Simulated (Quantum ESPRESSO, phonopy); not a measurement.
# AlAs: free energy at 0 K against volume, fitted and tested on a withheld row

System: AlAs, 1 Al and 1 As in the cell, space group F-43m. From the study “AlAs (F-43m): a volume series of phonon spectra”.

Method: DFT PBE+D3(BJ), scalar-relativistic, plane waves, GBRV ultrasoft pseudopotentials (Quantum ESPRESSO 7.5). Settings shared by all rows: cutoff 40 Ry. The supercell is 10.0 Å across at its narrowest and was not tested against a larger one: only its own wavevectors are exact, and acoustic branches between them, with the entropy at low temperature, can be off.

Computed values, one withheld:

```
volume (Å³/atom)  free energy at 0 K (meV/atom)
          22.105                           6.72
          22.447                           2.26
          22.788                           0.35
           23.13                              ?
          23.472                           3.41
          23.928                          10.00
```

**Question.** Choose a law, fit it, and give the withheld free energy at 0 K (volume = 23.13 Å³/atom).

**Law.** Energy against volume follows the Birch–Murnaghan form, which is a polynomial in the Eulerian strain: second order (which fixes B′ at 4), a parabola in t = (V/23.13)^(−2/3) − 1. In symbols, E = c0 + c1 t + c2 t², with free energy at 0 K in meV/atom.

**Fit.** Least squares on 5 rows gives c0 = 0.78516, c1 = -157.079 and c2 = 11419.8.

```
volume (Å³/atom)           t  computed     fit  computed − fit
          22.105    0.030679      6.72   6.714           0.006
          22.447    0.020183      2.26   2.267          -0.007
          22.788   0.0099804      0.35   0.355          -0.005
          23.472  -0.0097374      3.41   3.398           0.012
          23.928   -0.022359     10.00  10.006          -0.006
```

The slope vanishes at t = 0.006877, so the minimum lies at V = 23.13 × (1 + t)^(−3/2) = 22.89 Å³/atom. There B = V d²E/dV² = (4/9)(1 + t)² (d²E/dt²) / V = 72 GPa.

**Prediction.** At volume = 23.13 Å³/atom, t = 0, so the law predicts 0.785 meV/atom. The computed value is 0.80 meV/atom, 0.015 above the prediction. The row lies between fitted rows, so this is an interpolation. The miss is 1.9 times the rms residual of the fit, 0.008.

Measured cost of this study's runs, whether or not they are used above (PBE+D3(BJ), AlAs, cutoff 40 Ry), on shared hosts:

| program | run | atoms | k-mesh | supercell | hardware | runs | wall time |
| --- | --- | --- | --- | --- | --- | --- | --- |
| Quantum ESPRESSO's pw.x | SCF | 2 | 6×6×6 | – | 4 MPI ranks of Arm Neoverse N1 | 1 | 2.8 s |
| Quantum ESPRESSO's pw.x | cell relaxation | 2 | 8×8×8 | – | 4 MPI ranks of Arm Neoverse N1 | 1 | 14 s |
| Quantum ESPRESSO's pw.x | SCF | 2 | 8×8×8 | – | 4 MPI ranks of Arm Neoverse N1 | 6 | 4.3 to 4.9 s each |
| Quantum ESPRESSO's d3hess.x | Hessian of the dispersion term | 2 | 8×8×8 | – | 1 thread of Arm Neoverse N1 | 5 | 2.5 s each |
| Quantum ESPRESSO's ph.x | phonons by linear response | 2 | 8×8×8 | – | 4 MPI ranks of Arm Neoverse N1 | 6 | 46 to 48 s each |
| Quantum ESPRESSO's pw.x | SCF | 54 in the unit cell | 2×2×2 | 3×3×3 | 2 MPI ranks of Arm Neoverse N1 | 7 | 36 to 41 min each |

Each time is that of one step. Some steps read the files of earlier runs, which need not all be listed here.

[Logs are printed without paths, hosts, clocks, repeated set-up lines and the standing remarks that a program may print on its own settings, such as how far it seeks lower states.]

[Hosts, paths, dates, database ids (printed as entryN), source tags and the programs' standing remarks are cut or masked in the printed files.]

[A step with changed settings may run another functional than the one named; its input shows which.]
